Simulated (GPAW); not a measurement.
# Near-edge structure at the Mo L₃ edge of Mo on a W site in BW, part 2 of 3

Aim: near-edge spectra at the defect, next to it and farther off in Mo on a W site in BW.

GPAW 26.7.0; X-ray absorption from dipole matrix elements to empty bands, plane-wave PAW LDA.

So far. Step 3 (The field without a hole): The mesh shows no gap, so the system is treated as a metal and the core electron is put at the Fermi level (neutral cell).

## (5) Spectrum with XCH, Mo atom 1

The holes are 7.0 Å apart. In GPAW the data set carries the hole's charge, so charge=0 means a charged cell and charge=-1 a neutral one. The excited electron is kept in the cell, where it fills the lowest empty states and screens the hole. After the field has converged, empty bands are computed with the density fixed and the dipole matrix elements are summed.

The absorber has 4 B at 2.32 Å, 2 B at 2.35 Å and 1 B at 2.50 Å (7-fold; the defect atom itself).

File xas.py:

```python
import numpy as np
from ase import Atoms
from ase.parallel import parprint, paropen
from gpaw import GPAW, PW, FermiDirac, Mixer, MixerDif, setup_paths
from gpaw.test import gen
setup_paths.insert(0, '.')
gen('Mo', name='fch2p', xcname='LDA', corehole=(2, 1, 1), write_xml=True)
from gpaw.mpi import world
world.barrier()

atoms = Atoms('MoW13B14',
    cell=[[-6.32362424, 0, 3.0951265],
     [-4.74271818, 4.24111568, -3.0951265],
     [-4.74271818, -4.24111568, -3.0951265]],
    scaled_positions=[[0.9642857, 0.2131297, 0.501156],
     [0.2496114, 0.3551176, 0.6449013],
     [0.5362498, 0.4975054, 0.7872849],
     [0.1069116, 0.7838168, 0.0735344],
     [0.8216598, 0.6407514, 0.9304689],
     [0.3923216, 0.9270008, 0.2167803],
     [0.67896, 0.0693845, 0.3591682],
     [0.1786217, 0.3589353, 0.0696193],
     [0.4642857, 0.5018492, 0.2124365],
     [0.7499497, 0.6446664, 0.3553504],
     [0.3219552, 0.9300673, 0.6410087],
     [0.035586, 0.7872989, 0.4979505],
     [0.6066162, 0.073277, 0.7842184],
     [0.8929854, 0.2163352, 0.9269868],
     [0.9642857, 0.9181025, 0.7961832],
     [0.2500299, 0.0612459, 0.9386394],
     [0.535714, 0.2041315, 0.0817232],
     [0.1069847, 0.4897891, 0.3675423],
     [0.8215867, 0.3467434, 0.2244966],
     [0.3928574, 0.6325625, 0.5101542],
     [0.6785415, 0.7756463, 0.6530398],
     [0.1784335, 0.6532131, 0.7755236],
     [0.4642857, 0.7960246, 0.9182612],
     [0.7501379, 0.9387621, 0.0610727],
     [0.3215967, 0.2245057, 0.3466306],
     [0.035733, 0.0818879, 0.2037087],
     [0.6069748, 0.3676551, 0.48978],
     [0.8928384, 0.510577, 0.6323979]],
    pbc=True)
atoms.calc = calc = GPAW(legacy_gpaw=True, mode=PW(400), xc='LDA', setups={0: 'fch2p'},
    kpts={'size': (4, 4, 4), 'gamma': True}, occupations=FermiDirac(0.1),
    charge=-1, mixer=Mixer(0.1, 5, 50), maxiter=150,
    convergence={'density': 0.0001}, txt='scf.txt')
energy = atoms.get_potential_energy() + calc.get_reference_energy()
ef = calc.get_fermi_level()
out = dict(energy=energy, fermi=ef, forces=atoms.get_forces().tolist())
parprint(f'all-electron energy {energy:.4f} eV, Fermi level {ef:.4f} eV')
ev = np.array([[calc.get_eigenvalues(k, s) for k in range(len(calc.get_ibz_k_points()))] for s in range(calc.get_number_of_spins())])
out['homo'], out['lumo'], out['counts'] = ev[ev < ef].max(), ev[ev > ef].min(), sorted(set((ev < ef).sum((0, 2)).tolist()))
out['filled'] = (ev[:, 0] < ef).sum(1).tolist()

from ase.units import Ha
from gpaw.xas import dipole_matrix_elements
nb = int(calc.get_number_of_electrons() / 2) + 207
top, nb = nb, nb + 8 + nb // 12
nscf = calc.fixed_density(kpts={'size': (5, 5, 5), 'gamma': True}, nbands=nb,
    convergence={'bands': top, 'eigenstates': 1e-5}, maxiter=60, txt='nscf.txt')
cell = atoms.cell.array
ops = [cell.T @ U.T @ np.linalg.inv(cell.T) for U in nscf.wfs.kd.symmetry.op_scc]
E = np.arange(-6, 28, 0.1)
fwhm = np.interp(E, [4, 25], [1.78, 3.5])
Y, X, zero, highest = 0, 0, 1e9, 1e9
for spin in range(nscf.get_number_of_spins()):
    wfs = nscf.wfs
    A = dipole_matrix_elements(wfs.setups[0])
    eps = np.zeros((wfs.kd.nibzkpts, nb))
    d = np.zeros((3, A.shape[1], wfs.kd.nibzkpts, nb), complex)
    for kpt in wfs.kpt_u:
        if kpt.s == spin and 0 in kpt.P_ani:
            eps[kpt.k] = kpt.eps_n * Ha
            d[:, :, kpt.k] = (kpt.weight * wfs.nspins / 2) ** 0.5 * np.inner(A, kpt.P_ani[0])
    world.sum(eps)
    world.sum(d)
    T = np.einsum('amkn,bmkn->abkn', d, d.conj()).real
    T = sum(np.einsum('ai,ijkn,bj->abkn', R, T, R) for R in ops) / len(ops)
    empty = eps > ef
    zero, highest = min(zero, eps[empty].min()), min(highest, eps[:, top - 1].min())
    lines = [(eps, T, empty)] if spin == 0 else lines + [(eps, T, empty)]
for eps, T, empty in lines:
    f = np.einsum('aakn->akn', T).reshape(3, -1)
    x = eps.ravel() - zero
    w = np.interp(x, E, fwhm) / 2.35482
    g = np.exp(-0.5 * ((E[:, None] - x) / w) ** 2) / (w * (2 * np.pi) ** 0.5)
    Y = Y + (f * empty.ravel()) @ g.T
    X = X + (f * ~empty.ravel()) @ g.T
out.update(E=E.round(2).tolist(), xas=Y.tolist(), xes=X.tolist(), zero=zero, valid=highest - zero, nk=len(eps), nb=nb)
for i in range(0, len(E), 10):
    parprint(f'{E[i]:7.2f}', *(f'{v:10.3e}' for v in Y[:, i]))
import json
with paropen('out.json', 'w') as f:
    json.dump(out, f)
```

Started as:

```console
$ OMP_NUM_THREADS=1 mpirun -n 4 gpaw python xas.py
```

Numbers of over 12 decimals in the logs are rounded to 6 here.

Output:

```text
Input parameters:
  charge: -1
  convergence: {density: 0.0001}
  kpts: {gamma: True,
         size: (4, 4, 4)}
  maxiter: 150
  mixer: {backend: pulay,
          beta: 0.1,
          method: separate,
          nmaxold: 5,
          weight: 50}
  mode: {ecut: 400.0,
         name: pw}
  occupations: {fixmagmom: False,
                name: fermi-dirac,
                width: 0.1}
  setups: {0: fch2p}

Initialize ...

[... PAW data sets ...]

Reference energy: -5817451.865854  # eV

Spin-paired calculation

[... convergence settings ...]
Symmetries present (total): 1
  [... symmetry matrices ...]

64 k-points: 4 x 4 x 4 Monkhorst-Pack grid + [1/8,1/8,1/8]
36 k-points in the irreducible part of the Brillouin zone
       k-points in crystal coordinates                weights
   0:     0.00000000    0.00000000    0.00000000          1/64
   1:     0.00000000    0.00000000    0.25000000          2/64
   2:     0.00000000    0.00000000    0.50000000          1/64
   3:     0.00000000    0.25000000   -0.25000000          2/64
   4:     0.00000000    0.25000000    0.00000000          2/64
   5:     0.00000000    0.25000000    0.25000000          2/64
   6:     0.00000000    0.25000000    0.50000000          2/64
   7:     0.00000000    0.50000000    0.00000000          1/64
   8:     0.00000000    0.50000000    0.25000000          2/64
   9:     0.00000000    0.50000000    0.50000000          1/64
          ...
  35:     0.50000000    0.50000000    0.50000000          1/64

Wave functions: Plane wave expansion
  Cutoff energy: 400.000 eV
  Number of coefficients (min, max): 5218, 5299
  Pulay-stress correction: 0.000000 eV/Ang^3 (de/decut=0.000000)
  Using FFTW library
  Wavefunction extrapolation:
    Improved wavefunction reuse through dual PAW basis

Occupation numbers: Fermi-Dirac:
  width: 0.1000  # eV

Eigensolver
   Davidson(niter=2)

Densities:
  Coarse grid: 35*35*35 grid
  Fine grid: 70*70*70 grid
  Total Charge: 0.000000

Density mixing:
  Method: separate
  Backend: pulay
  Linear mixing parameter: 0.1
  old densities: 5
  Width of damping distribution: 1.1
  Damping of long wavelength oscillations: 50

[... Hamiltonian set-up ...]
Number of atoms: 28
Number of atomic orbitals: 238
Number of bands in calculation: 148
Number of valence electrons: 239
Bands to converge: occupied

... initialized

Initializing position-dependent things.

Density initialized from atomic densities
Creating initial wave functions:
  148 bands from LCAO basis set

                       B B       B
                    MoW     W W      W
                 B       B W    B  W    B

          B    W  B    W B       B
             W      W W     W W
                 B       B B

Atomic positions and initial magnetic moments

Positions:
   0 Mo    -9.485436   -1.221553    0.773782    ( 0.0000,  0.0000,  0.0000)
   1 W     -6.321257   -1.229006   -2.322606    ( 0.0000,  0.0000,  0.0000)
   2 W     -9.484441   -1.228988   -2.316828    ( 0.0000,  0.0000,  0.0000)
   3 W     -4.742244    3.012390   -2.322705    ( 0.0000,  0.0000,  0.0000)
   4 W    -12.647723   -1.228725   -2.319985    ( 0.0000,  0.0000,  0.0000)
   5 W     -7.905526    3.012127   -2.325862    ( 0.0000,  0.0000,  0.0000)
   6 W     -6.325993   -1.229006    0.775042    ( 0.0000,  0.0000,  0.0000)
[...]
25 B     -1.580466   -0.516656   -0.773359    ( 0.0000,  0.0000,  0.0000)
  26 B     -7.904854   -0.517946   -0.775206    ( 0.0000,  0.0000,  0.0000)
  27 B    -11.066782   -0.516657   -0.774204    ( 0.0000,  0.0000,  0.0000)

Unit cell:
           periodic     x           y           z      points  spacing
  1. axis:    yes   -6.323624    0.000000    3.095127    35     0.1728
  2. axis:    yes   -4.742718    4.241116   -3.095127    35     0.1827
  3. axis:    yes   -4.742718   -4.241116   -3.095127    35     0.1827

  Lengths:   7.040457   7.075327   7.075327
  Angles:   73.657213  65.810534  65.810534

Effective grid spacing dv^(1/3) = 0.1892

iter:   1  -322.098551
iter:   2  -309.797957   -0.67  -1.08
iter:   3  -304.991597   -0.89  -1.24
iter:   4  -302.928388   -0.72  -1.39
iter:   5  -302.957785   -1.88  -1.68
iter:   6  -303.235522   -1.97  -1.78
iter:   7  -303.066637   -1.78  -1.98
iter:   8  -303.040197   -3.11  -2.43
iter:   9  -303.079054c  -2.42  -2.66
iter:  10  -303.031114c  -3.19  -2.46
iter:  11  -303.029182c  -3.45  -2.90
iter:  12  -303.028920c  -4.44  -3.22
iter:  13  -303.028097c  -4.55  -3.26
iter:  14  -303.028050c  -5.73  -3.76
iter:  15  -303.028033c  -6.17  -3.93
iter:  16  -303.028022c  -6.62  -4.07c
iter:  17  -303.028020c  -7.03  -4.23c
iter:  18  -303.028024c  -7.72c -4.35c

Converged after 18 iterations.

Dipole moment: (-0.236088, 0.222897, -0.175217) |e|*Ang

Energy contributions relative to reference atoms: (reference = -5817451.865854)

Kinetic:       +167.818774
Potential:     -169.028819
External:        +0.000000
XC:            -299.941744
Entropy (-ST):   -0.406481
Local:           -1.672995
SIC:             +0.000000
--------------------------
Free energy:   -303.231265
Extrapolated:  -303.028024

Showing only first 2 kpts
 Kpt  Band  Eigenvalues  Occupancy
  0   117     14.74717    1.53307
  0   118     14.93571    0.66519
  0   119     15.07167    0.22688
  0   120     15.18660    0.07793

  1   117     14.62565    1.83428
  1   118     14.75399    1.50822
  1   119     14.84136    1.12287
[...]
Fermi level: 14.86606

No gap
No difference between direct/indirect transitions

Forces in eV/Ang:
  0 Mo   -0.00000    0.62066    0.00000
  1 W    -0.01440    0.03639   -0.05295
  2 W     0.04137    0.02689    0.15421
  3 W    -0.00650    0.06781    0.02309
  4 W     0.00650    0.06780   -0.02309
  5 W    -0.04138    0.02689   -0.15422
  6 W     0.01441    0.03639    0.05296
[...]
25 B    -0.04226    0.05102   -0.01222
 26 B    -0.05322    0.01584   -0.00084
 27 B     0.04227    0.05103    0.01222
Scalar-relativistic atomic LDA calculation for Mo (Molybdenum, Z=42)
Core hole in 2p state (2p occupation: 5.0)
750 radial gridpoints.
|------------------------------------------------|
|------------------------------------------------|
[... the atom generator's iteration count ...]

Energy contributions:
-------------------------
Kinetic:    +4069.939511
XC:          -114.986786
Potential:  -7904.251192
-------------------------
Total:      -3949.298467

state      eigenvalue         ekin         rmax
-----------------------------------------------
1s^2.0 :  -732.879458   922.442030        0.023
2s^2.0 :  -106.290244   189.651213        0.129
2p^5.0 :   -95.939490   182.814278        0.103
3s^2.0 :   -18.826083    51.152366        0.379
3p^6.0 :   -15.320829    47.719753        0.370
3d^10.0:    -9.563838    43.120998        0.311
4s^2.0 :    -2.902441    12.067156        0.960
4p^6.0 :    -1.920775     9.911429        1.029
4d^5.0 :    -0.535218     5.316639        1.263
5s^1.0 :    -0.422161     1.662325        2.644
5p^0.0 :    -0.258040     1.062298        3.253
-----------------------------------------------
(units: Bohr and Hartree)

Generating PAW setup
Kinetic energy of the core from tauc = 4036.610472
Cutoffs:
rc(s)=2.340
rc(p)=2.450
rc(d)=2.450
rc(vbar)=2.340
rc(comp)=2.270
rc(nct)=2.450

Kinetic energy of the core states: 3958.091103
Charge: 1.0
Core electrons: 27.0
Valence electrons: 14.0
Pseudo-core charge: 0.000160
Shape function alpha=1.941
Pseudo-electron charge 6.140063
state    eigenvalue         norm
--------------------------------
4s(2) :    -2.902441     0.422814
5s(1) :    -0.422161     0.980556
4p(6) :    -1.920775     0.275464
5p(0) :    -0.258040     0.974464
4d(5) :    -0.535218     0.532187
*d    :     0.464782
--------------------------------

Diagonalizing with gridspacing h=0.050

state   all-electron     PAW
-------------------------------
4s:      -2.902441    -2.903099
4p:      -1.920775    -1.922004
4d:      -0.535218    -0.537058
*f:                   -0.026104
-------------------------------
all-electron energy -5817754.8939 eV, Fermi level 14.8661 eV
[...]
25.00  6.260e-06  8.352e-06  7.528e-06
  26.00  6.033e-06  8.251e-06  7.099e-06
  27.00  6.180e-06  8.165e-06  6.809e-06
```

It took 28 min on 4 MPI ranks of Arm Neoverse V2, shared host; peak memory 1.5 GiB.

The Mo L₃ spectrum, Mo atom 1, excited-electron core hole (neutral cell) (energy from the lowest empty level; intensity scaled to a mean of 1 over the first 20 eV):

```
E (eV)  isotropic  ε ∥ x  ε ∥ y  ε ∥ z
  -2.0       0.02   0.02   0.02   0.01
  -1.0       0.36   0.38   0.37   0.33
   0.0       1.95   2.10   1.90   1.84
   1.0       3.40   3.59   3.26   3.36
   2.0       2.80   2.66   2.80   2.93
   3.0       1.60   1.48   1.64   1.67
   4.0       1.42   1.60   1.37   1.28
   5.0       1.44   1.65   1.40   1.28
   6.0       1.15   1.20   1.10   1.15
   7.0       0.91   0.85   0.84   1.03
   8.0       0.72   0.64   0.69   0.82
   9.0       0.60   0.56   0.61   0.62
  10.0       0.56   0.54   0.60   0.53
  11.0       0.53   0.52   0.60   0.48
  12.0       0.51   0.49   0.57   0.46
  13.0       0.46   0.45   0.51   0.43
  14.0       0.43   0.41   0.47   0.42
  15.0       0.43   0.41   0.44   0.43
  16.0       0.43   0.43   0.41   0.45
  17.0       0.42   0.44   0.37   0.46
  18.0       0.43   0.46   0.35   0.47
  19.0       0.44   0.48   0.37   0.46
  20.0       0.47   0.51   0.42   0.47
  21.0       0.52   0.55   0.49   0.53
  22.0       0.57   0.57   0.56   0.58
  23.0       0.58   0.54   0.59   0.60
  24.0       0.55   0.49   0.60   0.57
  25.0       0.53   0.45   0.60   0.54
  26.0       0.51   0.43   0.59   0.51
  27.0       0.50   0.44   0.58   0.49
```

Main maxima below 27 eV (height): 1.2 eV (3.44), 4.6 eV (1.48) and 22.6 eV (0.58). At an L edge the dipole rule selects empty d (and weakly s) states on the absorber, and the strong line at the onset measures the empty part of its d band.

The energy difference (zero at 2546 eV) isn't read as a photon energy: for so heavy an absorber the terms left out (core spin–orbit splitting, the hole's spin, the functional's error) amount to tens of eV or more.

## (6) Cell without a hole, the energy reference

The absorbing element, whose data set is made anew, changes for the next run, so it gets a reference energy of its own.

File scf.py:

```python
import numpy as np
from ase import Atoms
from ase.parallel import parprint, paropen
from gpaw import GPAW, PW, FermiDirac, Mixer, MixerDif, setup_paths
from gpaw.test import gen
setup_paths.insert(0, '.')
gen('B', name='nch1s', xcname='LDA', corehole=(1, 0, 0), write_xml=True)
from gpaw.mpi import world
world.barrier()

atoms = Atoms('MoW13B14',
    cell=[[-6.32362424, 0, 3.0951265],
     [-4.74271818, 4.24111568, -3.0951265],
     [-4.74271818, -4.24111568, -3.0951265]],
    scaled_positions=[[0.9642857, 0.2131297, 0.501156],
     [0.2496114, 0.3551176, 0.6449013],
     [0.5362498, 0.4975054, 0.7872849],
     [0.1069116, 0.7838168, 0.0735344],
     [0.8216598, 0.6407514, 0.9304689],
     [0.3923216, 0.9270008, 0.2167803],
     [0.67896, 0.0693845, 0.3591682],
     [0.1786217, 0.3589353, 0.0696193],
     [0.4642857, 0.5018492, 0.2124365],
     [0.7499497, 0.6446664, 0.3553504],
     [0.3219552, 0.9300673, 0.6410087],
     [0.035586, 0.7872989, 0.4979505],
     [0.6066162, 0.073277, 0.7842184],
     [0.8929854, 0.2163352, 0.9269868],
     [0.9642857, 0.9181025, 0.7961832],
     [0.2500299, 0.0612459, 0.9386394],
     [0.535714, 0.2041315, 0.0817232],
     [0.1069847, 0.4897891, 0.3675423],
     [0.8215867, 0.3467434, 0.2244966],
     [0.3928574, 0.6325625, 0.5101542],
     [0.6785415, 0.7756463, 0.6530398],
     [0.1784335, 0.6532131, 0.7755236],
     [0.4642857, 0.7960246, 0.9182612],
     [0.7501379, 0.9387621, 0.0610727],
     [0.3215967, 0.2245057, 0.3466306],
     [0.035733, 0.0818879, 0.2037087],
     [0.6069748, 0.3676551, 0.48978],
     [0.8928384, 0.510577, 0.6323979]],
    pbc=True)
atoms.calc = calc = GPAW(legacy_gpaw=True, mode=PW(400), xc='LDA', setups={25: 'nch1s'},
    kpts={'size': (4, 4, 4), 'gamma': True}, occupations=FermiDirac(0.1),
    charge=0, mixer=Mixer(0.1, 5, 50), maxiter=150,
    convergence={'density': 0.0001}, txt='scf.txt')
energy = atoms.get_potential_energy() + calc.get_reference_energy()
ef = calc.get_fermi_level()
out = dict(energy=energy, fermi=ef, forces=atoms.get_forces().tolist())
parprint(f'all-electron energy {energy:.4f} eV, Fermi level {ef:.4f} eV')
ev = np.array([[calc.get_eigenvalues(k, s) for k in range(len(calc.get_ibz_k_points()))] for s in range(calc.get_number_of_spins())])
out['homo'], out['lumo'], out['counts'] = ev[ev < ef].max(), ev[ev > ef].min(), sorted(set((ev < ef).sum((0, 2)).tolist()))
out['filled'] = (ev[:, 0] < ef).sum(1).tolist()
import json
with paropen('out.json', 'w') as f:
    json.dump(out, f)
```

Started as:

```console
$ OMP_NUM_THREADS=1 mpirun -n 4 gpaw python scf.py
```

Output:

```text
Input parameters:
  convergence: {density: 0.0001}
  kpts: {gamma: True,
         size: (4, 4, 4)}
  maxiter: 150
  mixer: {backend: pulay,
          beta: 0.1,
          method: separate,
          nmaxold: 5,
          weight: 50}
  mode: {ecut: 400.0,
         name: pw}
  occupations: {fixmagmom: False,
                name: fermi-dirac,
                width: 0.1}
  setups: {25: nch1s}

Initialize ...

[...]
2s(2) :    -0.344821     1.005361
*s    :     0.655179
2p(1) :    -0.136481     0.982498
*p    :     0.863519
*d    :     0.000000
--------------------------------

Diagonalizing with gridspacing h=0.050

state   all-electron     PAW
-------------------------------
2s:      -0.344821    -0.345234
2p:      -0.136481    -0.136840
*d:                    0.041809
*f:                    0.072211
-------------------------------
all-electron energy -5820300.5350 eV, Fermi level 14.9367 eV
[key lines of the parts left out:]
Converged after 20 iterations.
Dipole moment: (-0.402276, 0.108048, 0.033467) |e|*Ang
Free energy:   -294.946086
Fermi level: 14.93672
```

Wall time 6.4 min (4 MPI ranks); peak memory 0.63 GiB; 26 min of CPU time.

Reference energy: -5820300.535 eV with the cores included.

[end of part 2 of 3]

[Banner, clock and machine lines of the logs are left out without a mark of their own.]

[Logs are printed without paths, hosts, clocks, repeated set-up lines and the standing remarks that a program may print on its own settings, such as how far it seeks lower states.]

[Hosts, paths, dates, database ids (printed as entryN), source tags and the programs' standing remarks are cut or masked in the printed files.]

[Lists of maxima count a maximum above −3 eV only where it reaches 4 % of the highest in the window and stands out from its surroundings by 2 % of it (1.5 % where it reaches 55 %); shoulders and weaker maxima are passed over, and of the rest the first, up to two pre-edge ones and the few strongest are named.]
